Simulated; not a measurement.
## CaZnF4 (I4_1/a): the host for defect calculations

Aim: the runs on the perfect crystal CaZnF4 (I4_1/a) that a defect calculation needs first.

Program: an electronic-structure code. Level of theory: plane-wave PAW DFT, PBEsol; relaxation of the host's cell and atoms, in the first sound run; inputs show where later runs differ. Results are calculated unless marked as measured.

## 1. The structure

It takes space group I4_1/a (No. 88, tetragonal). The conventional cell has a = 5.261 Å, b = 5.261 Å, c = 10.998 Å, α = 90.00°, β = 90.00°, γ = 90.00°. Ca has 8 F at 2.33 to 2.37 Å nearest. Zn has 4 F at 1.93 Å nearest. F has 1 Zn at 1.93 Å and 2 Ca at 2.33 to 2.37 Å nearest. Farther neighbours and most contacts between anions are not listed.

## 2. Host cell relaxation

Lattice and positions are set free, within the symmetry that the program keeps.

cell/input.yaml reads:

```yaml
crystal:
  lattice:
    - [-2.6302782, 2.6302782, 5.4988071]
    - [2.6302782, -2.6302782, 5.4988071]
    - [2.6302782, 2.6302782, -5.4988071]
  atoms:
    - { symbol: Ca, position: [0.75, 0.25, 0.5] }
    - { symbol: Ca, position: [0.0, 0.0, 0.0] }
    - { symbol: Zn, position: [0.25, 0.75, 0.5] }
    - { symbol: Zn, position: [0.5, 0.5, 0.0] }
    - { symbol: F, position: [0.33977865, 0.91969419, 0.93869181] }
    - { symbol: F, position: [0.66969419, 0.23100238, 0.07991554] }
    - { symbol: F, position: [0.15108684, 0.58977865, 0.92008446] }
    - { symbol: F, position: [0.98100238, 0.40108684, 0.06130819] }
    - { symbol: F, position: [0.76899762, 0.84891316, 0.43869181] }
    - { symbol: F, position: [0.59891316, 0.66022135, 0.57991554] }
    - { symbol: F, position: [0.08030581, 0.01899762, 0.42008446] }
    - { symbol: F, position: [0.41022135, 0.33030581, 0.56130819] }
basis:
  ecutwfc: 420
  xc_grid: 2
hamiltonian:
  xc: pbesol
kpoints:
  mp_grid: { grid: [8, 8, 8] }
scf:
  occupations: { method: fixed }
  max_iter: 100
relax:
  f_tol: 0.005
  max_steps: 60
  cell: {}
output:
  forces: true
  stress: true
checkpoint:
  write: "../cell.run"
  compress: false
  write_wavefunctions: false
  write_every: 100000
```

On the command line:

```bash
dft run input.yaml --threads 4 --pin off --max-ram 7536MiB --backend cpu --events-out ev --progress --plain --runs-dir out
```

Numbers of over 12 decimals in the logs are rounded to 6 here.

What it wrote:

```text
[... repeated set-up lines and file paths are left out, and long positions are rounded to six places ...]
Engine: dft, x86_64-unknown-linux-gnu
Pseudopotentials: kind: paw
Pseudopotential: Ca, paw, valence charge 10, recommended cutoff 420 eV (normal), Ca.paw
Pseudopotential: Zn, paw, valence charge 12, recommended cutoff 420 eV (normal), Zn.paw
Pseudopotential: F, paw, valence charge 7, recommended cutoff 420 eV (normal), F.paw
Functional definition: PBEsol
  exchange = pbesol_x
  correlation = pbesol_c
Crystal: 12 atoms, lattice volume = 152.171 Å³
Basis set: ecut = 420 eV, 2987 PW (Γ), exchange–correlation on 90×90×90 points (8 copies of the dense FFT grid, shifted against one another)
Bands: 62, of which v1, the nominal top of the filled ones, is band 50 counted from 1 (49 counted from 0)
Symmetry: 8 space group operations
Space group: I41/a (ITA 88), of the structure as read, at distance tolerance 5.3e-5 Å
k-points: 78 of 512
Non-local potential: Ca, projectors of the file, l = 0: 3, l = 1: 2, l = 2: 2
Non-local potential: Zn, projectors of the file, l = 0: 2, l = 1: 2, l = 2: 3, l = 3: 1
Non-local potential: F, projectors of the file, l = 0: 2, l = 1: 2, l = 2: 1
PAW form: soft (Blöchl's): semilocal exchange-correlation on the pseudo side does not see the compensation charge
PAW frozen core: Ca, regenerated for the run's functional, and the local potential with it (the file was generated under x = pbe(κ = 0.804, μ = 0.219515), c = pbe(β = 0.066725))
PAW frozen core: Zn, regenerated for the run's functional, and the local potential with it (the file was generated under x = pbe(κ = 0.804, μ = 0.219515), c = pbe(β = 0.066725))
PAW frozen core: F, regenerated for the run's functional, and the local potential with it (the file was generated under x = pbe(κ = 0.804, μ = 0.219515), c = pbe(β = 0.066725))
PAW one-centre angular grid: Ca, 110 points (default); XC on 64 Gauss nodes
PAW one-centre angular grid: Zn, 590 points (default); XC on 64 Gauss nodes
PAW one-centre angular grid: F, 110 points (default); XC on 64 Gauss nodes
Initial density: superposition of atomic densities (neutral atoms: chi_scale 0, normalization atom), corrected by the library's trained network
Initial wavefunctions: pseudopotential atomic-orbital guess
Functional: x = pbesol(κ = 0.804, μ = 0.123457), c = pbesol(β = 0.046)
SCF iter   1: F=—  HF=-16567.889090 eV  |F-HF|=—  |Δ(HF+E_count)|=         —  Δρ=1.56e-2  dr2=2.32e-1  ethr=1.77e-3  ⟨swp⟩=5.3  Hψ=16665  notcnv=0  defer=773
preconditioner: auto → Resta (q_TF=auto, 2.544 Å⁻¹)  ε∞=4.3  [insulator: Δε(μ)=5.121 eV  Ē_g=16.261 eV  n_scr=36 (ndim 8)  ℏωp=29.5 eV  f_vac=0.097  ε∞_Penn≈4.3]
SCF iter   2: F=—  HF=-16567.822233 eV  |F-HF|=—  |Δ(HF+E_count)|=   6.69e-2  Δρ=2.47e-3  dr2=3.41e-3  ethr=2.32e-4  ⟨swp⟩=2.3  Hψ=8959  notcnv=0  defer=778
SCF iter   3: F=—  HF=-16567.822105 eV  |F-HF|=—  |Δ(HF+E_count)|=   1.28e-4  Δρ=1.08e-3  dr2=1.12e-3  ethr=3.41e-6  ⟨swp⟩=2.3  Hψ=7314  notcnv=0  defer=546
automatic band count: iteration 3 solves 59 bands in place of 62: the levels show a gap, and the empty bands left out lie too high to hold charge; the band table lists the bands solved (type scf.n_extra_bands for more)
SCF iter   4: F=—  HF=-16567.822326 eV  |F-HF|=—  |Δ(HF+E_count)|=   2.21e-4  Δρ=3.24e-4  dr2=1.03e-4  ethr=1.12e-6  ⟨swp⟩=2.0  Hψ=8399  notcnv=0  defer=546
SCF iter   5: F=—  HF=-16567.822365 eV  |F-HF|=—  |Δ(HF+E_count)|=   3.96e-5  Δρ=1.31e-4  dr2=1.59e-5  ethr=1.03e-7  ⟨swp⟩=2.0  Hψ=6995  notcnv=0  defer=520
SCF iter   6: F=—  HF=-16567.822481 eV  |F-HF|=—  |Δ(HF+E_count)|=   1.16e-4  Δρ=3.00e-5  dr2=1.48e-6  ethr=1.59e-8  ⟨swp⟩=2.0  Hψ=7126  notcnv=0  defer=457
SCF iter   7: F=-16567.822485 eV  HF=-16567.822485 eV  |F-HF|=1.55e-7  |Δ(HF+E_count)|=   3.40e-6  Δρ=6.12e-6  dr2=7.03e-8  ethr=1.00e-10  ⟨swp⟩=2.9  Hψ=18960  notcnv=0
SCF 1 converged in 7 iterations: F = -16567.822485 eV  dr2 = 7.03e-8
  greatest PAW one-centre occupation: 0.996 electrons in one spin orbital (limit 2), on the Ca atom at site 1 (counted from 0), in its partial waves of l = 0
relax step   1: F+E_penalty+E_count = -16567.82248474 eV  Δ(F+E_penalty+E_count) = +0.000e0 eV  max|allowed force component| = 5.085e-2 eV/Å  Δτ_max = 0.0000 Å  P = -0.459 GPa  Ω = 152.171 Å³  (7 SCF iters, dr2 threshold 1.00e-7 eV, accepted)
[... the SCF cycles and remarks between the steps are left out from here to the last step ...]
relax step   2: F+E_penalty+E_count = -16567.82838106 eV  Δ(F+E_penalty+E_count) = -5.896e-3 eV  max|allowed force component| = 1.355e-2 eV/Å  Δτ_max = 0.0072 Å  P = -0.035 GPa  Ω = 151.463 Å³  energy of the carried Pulay correction = +3.241e-3 eV  (6 SCF iters, dr2 threshold 5.80e-7 eV, accepted)
relax step   3: F+E_penalty+E_count = -16567.82873898 eV  Δ(F+E_penalty+E_count) = -3.579e-4 eV  max|allowed force component| = 1.014e-2 eV/Å  Δτ_max = 0.0032 Å  P = +0.004 GPa  Ω = 151.440 Å³  energy of the carried Pulay correction = +3.347e-3 eV  (5 SCF iters, dr2 threshold 1.39e-8 eV, accepted)
relax step   4: F+E_penalty+E_count = -16567.82869257 eV  Δ(F+E_penalty+E_count) = +4.640e-5 eV  max|allowed force component| = 2.891e-2 eV/Å  Δτ_max = 0.0071 Å  P = +0.227 GPa  Ω = 151.376 Å³  energy of the carried Pulay correction = +3.639e-3 eV  (7 SCF iters, dr2 threshold 6.43e-9 eV, rejected (line search))
relax step   5: F+E_penalty+E_count = -16567.82845185 eV  Δ(F+E_penalty+E_count) = +2.871e-4 eV  max|allowed force component| = 2.862e-3 eV/Å  Δτ_max = 0.0035 Å  P = -0.001 GPa  Ω = 151.535 Å³  energy of the carried Pulay correction = +2.911e-3 eV  (8 SCF iters, accepted)
Initial wavefunctions: pseudopotential atomic-orbital guess (no wavefunctions were taken with the density)
iter 1 solved again at ethr=4.49e-8 eV; its pass at ethr=3.10e-3 eV (dr2=4.49e-5 eV) is discarded
SCF iter   1: F=—  HF=-16567.825373 eV  |F-HF|=—  |Δ(HF+E_count)|=         —  Δρ=5.16e-5  dr2=5.96e-7  ethr=4.49e-8  ⟨swp⟩=3.3  Hψ=29947  notcnv=0  defer=780
SCF iter   2: F=—  HF=-16567.825490 eV  |F-HF|=—  |Δ(HF+E_count)|=   1.17e-4  Δρ=2.36e-5  dr2=2.08e-7  ethr=5.96e-10  ⟨swp⟩=2.0  Hψ=8108  notcnv=0  defer=778
SCF iter   3: F=—  HF=-16567.825490 eV  |F-HF|=—  |Δ(HF+E_count)|=   8.74e-8  Δρ=1.04e-5  dr2=2.31e-8  ethr=2.08e-10  ⟨swp⟩=2.0  Hψ=6992  notcnv=0  defer=778
SCF iter   4: F=—  HF=-16567.825490 eV  |F-HF|=—  |Δ(HF+E_count)|=   2.45e-8  Δρ=2.02e-6  dr2=3.01e-9  ethr=2.31e-11  ⟨swp⟩=2.0  Hψ=6999  notcnv=0  defer=778
SCF iter   5: F=-16567.825490 eV  HF=-16567.825490 eV  |F-HF|=1.20e-10  |Δ(HF+E_count)|=   2.20e-9  Δρ=2.78e-7  dr2=3.47e-11  ethr=1.00e-12  ⟨swp⟩=3.0  Hψ=19866  notcnv=0
SCF 6 converged in 5 iterations: F = -16567.825490 eV  dr2 = 3.47e-11
relax step   6: F+E_penalty+E_count = -16567.82548977 eV  Δ(F+E_penalty+E_count) = +2.962e-3 eV  max|allowed force component| = 2.981e-3 eV/Å  Δτ_max = 0.0000 Å  P = -0.040 GPa  Ω = 151.535 Å³  stress off target by 4.64e-2 GPa  SCF on the basis re-selected at this cell (its energy is not comparable with the rows above)  (5 SCF iters)
basis re-selected at this cell: Δ(F+E_penalty+E_count) = +2.962e-3 eV, ΔP = -0.038 GPa vs the last step (what re-selecting the basis moved, of the pressure what is left beyond the Pulay correction that the steps carried, after the strain that the cell walked [...]
SCF converged after 5 iterations
Free energy (F): -16567.825490 eV
Harris-Foulkes:  -16567.825490 eV  (|F-HF|=1.20e-10)
Internal energy: -16567.825490 eV  (E = F + TS)
E sigma→0 (E₀):  -16567.825490 eV
Fermi energy:    3.147235 eV
--- Per-component energies (eV) ---
  E_band       = -489.023962
  E_kinetic    = 2468.744859
  E_local      = -9379.095485  (includes V_loc(G=0)·N_el)
  E_nonlocal   = 1968.967234
  E_hartree    = 3591.483366
  E_xc         = -1169.763763
  E_vxc        = -1254.329826  (∫ρ·V_xc dr)
  E_paw        = -6821.295631  (= ΣΔE_a)
  E_vpaw       = -1476.293530  (= ΣTr[D̂ρ^β])
  E_aug_tail   = 0.015812  (compensation charges beyond the density's cutoff)
  E_ewald      = -7229.053723
  E_core_change = 2.171840  (= ΣΔE_core)
  E_smearing   = -0.000000  (= −TS)
  E_closure    = -0.000000  (closes the sum)
  Σ components = -16567.825490   (vs F -16567.825490, Δ=0.00e0)
--- Forces (eV/Å), atoms counted from 1 ---
  atom   1  Ca    -0.00000000     0.00000000    -0.00000000
  atom   2  Ca     0.00000000     0.00000000     0.00000000
  atom   3  Zn     0.00000000     0.00000000     0.00000000
  atom   4  Zn    -0.00000000     0.00000000    -0.00000000
  atom   5  F     -0.00017364    -0.00012174     0.00298084
  atom   6  F      0.00012174    -0.00017364     0.00298084
  atom   7  F     -0.00012174     0.00017364     0.00298084
  atom   8  F      0.00017364     0.00012174     0.00298084
  atom   9  F     -0.00017364    -0.00012174    -0.00298084
  atom  10  F      0.00012174    -0.00017364    -0.00298084
  atom  11  F     -0.00012174     0.00017364    -0.00298084
  atom  12  F      0.00017364     0.00012174    -0.00298084
  max |Σ_I F_I| component: 2.60e-18 eV/Å
--- Stress (GPa, compression-positive) ---
       -0.046350      -0.000000       0.000000
        0.000000      -0.046350      -0.000000
        0.000000      -0.000000      -0.026165
  P = ⅓ Tr σ = -0.0396 GPa (-0.396 kbar)
--- Relaxed structure (5 steps of the walk, 4 accepted, 1 SCFs on fresh bases) ---
  F+E_penalty+E_count = -16567.82548977 eV   max|allowed force component| = 2.981e-3 eV/Å   (the final SCF, on the basis selected at the relaxed cell)
  cell:  # Å, volume = 151.5350 Å³
    - [-2.625745, 2.625745, 5.494748]
    - [2.625745, -2.625745, 5.494748]
    - [2.625745, 2.625745, -5.494748]
  atoms:
    - { symbol: Ca, position: [0.750000, 0.25, 0.500000] }
    - { symbol: Ca, position: [0, 0, 0] }
    - { symbol: Zn, position: [0.25, 0.750000, 0.500000] }
    - { symbol: Zn, position: [0.500000, 0.500000, 0] }
    - { symbol: F, position: [0.339905, 0.922294, 0.940074] }
    - { symbol: F, position: [0.672294, 0.232220, 0.082389] }
    - { symbol: F, position: [0.149831, 0.589905, 0.917611] }
    - { symbol: F, position: [0.982220, 0.399831, 0.059926] }
    - { symbol: F, position: [0.767780, 0.850169, 0.440074] }
    - { symbol: F, position: [0.600169, 0.660095, 0.582389] }
    - { symbol: F, position: [0.077706, 0.017780, 0.417611] }
    - { symbol: F, position: [0.410095, 0.327706, 0.559926] }
```

Run time: 38 s. Hardware: 4 threads of Intel Xeon Platinum 8375C at 2.90GHz (Ice Lake), shared host; peak memory 0.94 GiB.

The steps of the relaxation:

| step | energy less that of the first step (eV) | largest force component (eV/Å) | pressure (GPa) | volume (Å³) |
| --- | --- | --- | --- | --- |
| 1 | 0.0000 | 0.0508 | -0.46 | 152.17 |
| 2 | -0.0059 | 0.0136 | -0.04 | 151.46 |
| 3 | -0.0063 | 0.0101 | 0.00 | 151.44 |
| 4 | -0.0062 | 0.0289 | 0.23 | 151.38 |
| 5 | -0.0060 | 0.0029 | 0.00 | 151.53 |
| 6* | -0.0030 | 0.0030 | -0.04 | 151.53 |

Relaxation steps marked * repeat the geometry before them on a plane-wave basis chosen anew for their cell, so energy and pressure can jump there. Relaxation step 4 was tried and not accepted.

Forces are held to the 8 operations that the run works with; a distortion that breaks them can't arise in this run.

| conventional cell, symmetrised | before | after | change |
| --- | --- | --- | --- |
| a (Å) | 5.261 | 5.251 | -0.2 % |
| b (Å) | 5.261 | 5.251 | -0.2 % |
| c (Å) | 10.998 | 10.989 | -0.1 % |
| volume (Å³/atom) | 12.68 | 12.63 | -0.4 % |

The atoms that moved most (Å, as changes of fractional coordinates times the final cell):

| atom | dx | dy | dz | length |
| --- | --- | --- | --- | --- |
| F8 | -0.010 | 0.003 | 0.007 | 0.013 |
| F5 | 0.010 | -0.003 | 0.007 | 0.013 |
| F6 | 0.003 | 0.010 | 0.007 | 0.013 |
| F11 | -0.003 | -0.010 | -0.007 | 0.013 |
| F10 | 0.003 | 0.010 | -0.007 | 0.013 |
| F9 | 0.010 | -0.003 | -0.007 | 0.013 |
| F7 | -0.003 | -0.010 | 0.007 | 0.013 |
| F12 | -0.010 | 0.003 | -0.007 | 0.013 |

This step gave:

```yaml
pressure: -0.03962 GPa
```

The relaxation ends with a largest force component of 0.0030 eV/Å and a pressure of -0.04 GPa.

## 3. Dielectric tensors of the host

The response to a uniform electric field gives the electronic dielectric tensor.

This step: plane-wave PAW DFPT, PBEsol; dielectric tensors, Born charges and zone-centre modes of the host.

eps/input.yaml reads:

```yaml
crystal:
  lattice:
    - [-2.6257448403, 2.6257448403, 5.4947483736]
    - [2.6257448403, -2.6257448403, 5.4947483736]
    - [2.6257448403, 2.6257448403, -5.4947483736]
  atoms:
    - { symbol: Ca, position: [0.75, 0.25, 0.5] }
    - { symbol: Ca, position: [0.0, 0.0, 0.0] }
    - { symbol: Zn, position: [0.25, 0.75, 0.5] }
    - { symbol: Zn, position: [0.5, 0.5, 0.0] }
    - { symbol: F, position: [0.3399048566, 0.9222935898, 0.9400737412] }
    - { symbol: F, position: [0.6722935898, 0.2322198486, 0.0823887332] }
    - { symbol: F, position: [0.1498311155, 0.5899048566, 0.9176112668] }
    - { symbol: F, position: [0.9822198486, 0.3998311155, 0.0599262588] }
    - { symbol: F, position: [0.7677801514, 0.8501688845, 0.4400737412] }
    - { symbol: F, position: [0.6001688845, 0.6600951434, 0.5823887332] }
    - { symbol: F, position: [0.0777064102, 0.0177801514, 0.4176112668] }
    - { symbol: F, position: [0.4100951434, 0.3277064102, 0.5599262588] }
basis:
  ecutwfc: 420
hamiltonian:
  xc: pbesol
kpoints:
  mp_grid: { grid: [7, 7, 7] }
scf:
  occupations: { method: fixed }
  max_iter: 100
phonons:
  method: dfpt
  dielectric: true
  rigid_motions: translations
```

What it wrote:

```text
[...]
Crystal: 12 atoms, lattice volume = 151.535 Å³
Basis set: ecut = 420 eV, 2987 PW (Γ), exchange–correlation on 96×96×96 points (8 copies of the dense FFT grid, shifted against one another)
Bands: 62, of which v1, the nominal top of the filled ones, is band 50 counted from 1 (49 counted from 0)
Symmetry: 8 space group operations
k-points: 172 of 343 (irreducible under 1 space group operation, time reversal used)
[...]
SCF iter   1: F=—  HF=-16567.892296 eV  |F-HF|=—  |Δ(HF+E_count)|=         —  Δρ=1.57e-2  dr2=2.32e-1  ethr=1.77e-3  ⟨swp⟩=5.2  Hψ=37601  notcnv=0  defer=1713
[...]
SCF iter  10: F=-16567.825627 eV  HF=-16567.825627 eV  |F-HF|=1.46e-11  |Δ(HF+E_count)|=  2.29e-10  Δρ=1.07e-7  dr2=1.55e-11  ethr=1.00e-12  ⟨swp⟩=5.0  Hψ=44771  notcnv=0
SCF 1 converged in 10 iterations: F = -16567.825627 eV  dr2 = 1.55e-11
[...]
NSCF: frozen V_eff on 11 k-points
DFPT response loops at Γ: preconditioner auto → none (the input reference at scf.mixing.eps_inf says where Resta's filter doesn't serve); β = 0.50; Broyden in place of MSR1
SCF converged after 10 iterations
Free energy (F): -16567.825627 eV
[...]
Internal energy: -16567.825627 eV  (E = F + TS)
E sigma→0 (E₀):  -16567.825627 eV
Fermi energy:    3.147229 eV
[...]
--- Band table (eV; the first three rows and the last of 172) ---
[...]
[... further k-points left out ...]
--- Phonons (Γ-DFPT): 7 representative perturbations + reference, on 172 of 343 k-points (Σ response iterations 32) ---
  k mesh reduced under 1 symmetry operation, with k and −k counted as one. Each operation leaves every solved perturbation unchanged. A smaller set is not considered because the run solves the response to a homogeneous field
  ASR residual: 5.941e-5 → 0.000e0 eV/Å²; symmetrization residual: 3.468e-6 eV/Å²
  ASR residual per site (eV/Å²): 4.40e-5 4.40e-5 5.94e-5 5.94e-5 2.66e-5 2.66e-5 2.66e-5 2.66e-5 2.66e-5 2.66e-5 2.66e-5 2.66e-5
  Γ frequencies (cm⁻¹): 0.00 0.00 0.00 77.65 82.18 82.18 84.25 123.09 123.09 131.78 177.75 180.16 180.16 194.96 196.02 200.51 215.64 215.64 235.70 235.70 261.14 268.48 268.48 289.75 289.75 290.60 309.85 349.43 390.70 406.61 406.61 420.65 447.68 447.68 455.58 [...]
  ε∞ (high-frequency dielectric tensor):
        2.430897    -0.000000     0.000000
        0.000000     2.430897     0.000000
        0.000000     0.000000     2.399768
  ε⁰ (static dielectric tensor: ions relaxed, cell fixed):
       13.461883    -0.000000     0.000000
        0.000000    13.461883    -0.000000
        0.000000    -0.000000    11.115007
  ε⁰ − ε∞ (ionic part):
       11.030986     0.000000     0.000000
        0.000000    11.030986    -0.000000
        0.000000    -0.000000     8.715238
  softest optical mode at Γ: 77.65 cm⁻¹; the repairs (sum rule, projections) moved no ω² at Γ by more than (1.51 cm⁻¹)²
  Born effective charges Z* (e; rows j = field, columns β = displacement):
    site 0:
         2.42046   -0.02422    0.00000
         0.02422    2.42046    0.00000
         0.00000   -0.00000    2.45758
    site 1:
         2.42046   -0.02422    0.00000
         0.02422    2.42046    0.00000
         0.00000   -0.00000    2.45758
    site 2:
         2.19129    0.01702    0.00000
        -0.01702    2.19129    0.00000
         0.00000   -0.00000    2.04766
    site 3:
         2.19129    0.01702    0.00000
        -0.01702    2.19129    0.00000
         0.00000   -0.00000    2.04766
    site 4:
        -1.19407   -0.20750    0.18134
        -0.21111   -1.11181   -0.01103
         0.21241   -0.00380   -1.12631
    site 5:
        -1.11181    0.21111    0.01103
         0.20750   -1.19407    0.18134
         0.00380    0.21241   -1.12631
    site 6:
        -1.11181    0.21111   -0.01103
         0.20750   -1.19407   -0.18134
        -0.00380   -0.21241   -1.12631
    site 7:
        -1.19407   -0.20750   -0.18134
        -0.21111   -1.11181    0.01103
        -0.21241    0.00380   -1.12631
    site 8:
        -1.19407   -0.20750   -0.18134
        -0.21111   -1.11181    0.01103
        -0.21241    0.00380   -1.12631
    site 9:
        -1.11181    0.21111   -0.01103
         0.20750   -1.19407   -0.18134
        -0.00380   -0.21241   -1.12631
    site 10:
        -1.11181    0.21111    0.01103
[...]
site 11:
[...]
Z* charge neutrality: 2.472e-5 e pre-enforcement
  k-mesh period / interband length: 36.8 Å / 1.02 Å = 36.13 at k = (0.0000, 0.0000, 0.0000), direct gap 5.232 eV — 14 or more, which is no proof of convergence
  optical modes at Γ without the LO–TO term, one row a degenerate level:
      ω (cm⁻¹)  modes    IR ((D/Å)²/amu)
[...]
optical modes at Γ + LO–TO along q̂ = [1.0000, 0.0000, 0.0000]:
      ω (cm⁻¹)  modes    IR ((D/Å)²/amu)
[...]
optical modes at Γ + LO–TO along q̂ = [0.0000, 1.0000, 0.0000]:
      ω (cm⁻¹)  modes    IR ((D/Å)²/amu)
[...]
optical modes at Γ + LO–TO along q̂ = [0.0000, 0.0000, 1.0000]:
      ω (cm⁻¹)  modes    IR ((D/Å)²/amu)
[...]
261.14      1             0.0000
        268.48      2            19.0627
        289.75      2             0.0000
        309.85      1             0.0000
        349.43      1             0.0000
        370.40      1             1.8930
        406.61      2            19.7250
        420.65      1             0.0000
        447.68      2             0.0000
        455.58      1             0.0000
        469.27      1            20.1605
        470.14      1             0.0000
```

It took 11 min on 4 threads; peak memory 5.4 GiB.

Reading the cycles: dr2 is the Hartree energy of the density residual (eV), the measure of convergence; HF is the Harris–Foulkes estimate of the energy, which meets the free energy F at convergence.

Electronic dielectric tensor:

```
2.43 0.00 0.00
0.00 2.43 0.00
0.00 0.00 2.40
```

Static dielectric tensor:

```
13.46  0.00  0.00
 0.00 13.46  0.00
 0.00  0.00 11.12
```

The principal values of the electronic dielectric tensor are 2.40, 2.43 and 2.43. The principal values of the static dielectric tensor are 11.12, 13.46 and 13.46.

[end of part 1 of 3]

[Logs are printed without paths, hosts, clocks, repeated set-up lines and the standing remarks that a program may print on its own settings, such as how far it seeks lower states.]

[Hosts, paths, dates, database ids (printed as entryN), source tags and the programs' standing remarks are cut or masked in the printed files.]

[Runs of the host that timed out are not shown.]

[For some hosts the program warned that the k-mesh of the response run may be too coarse for force constants and the static dielectric constant; such warnings are not always shown.]
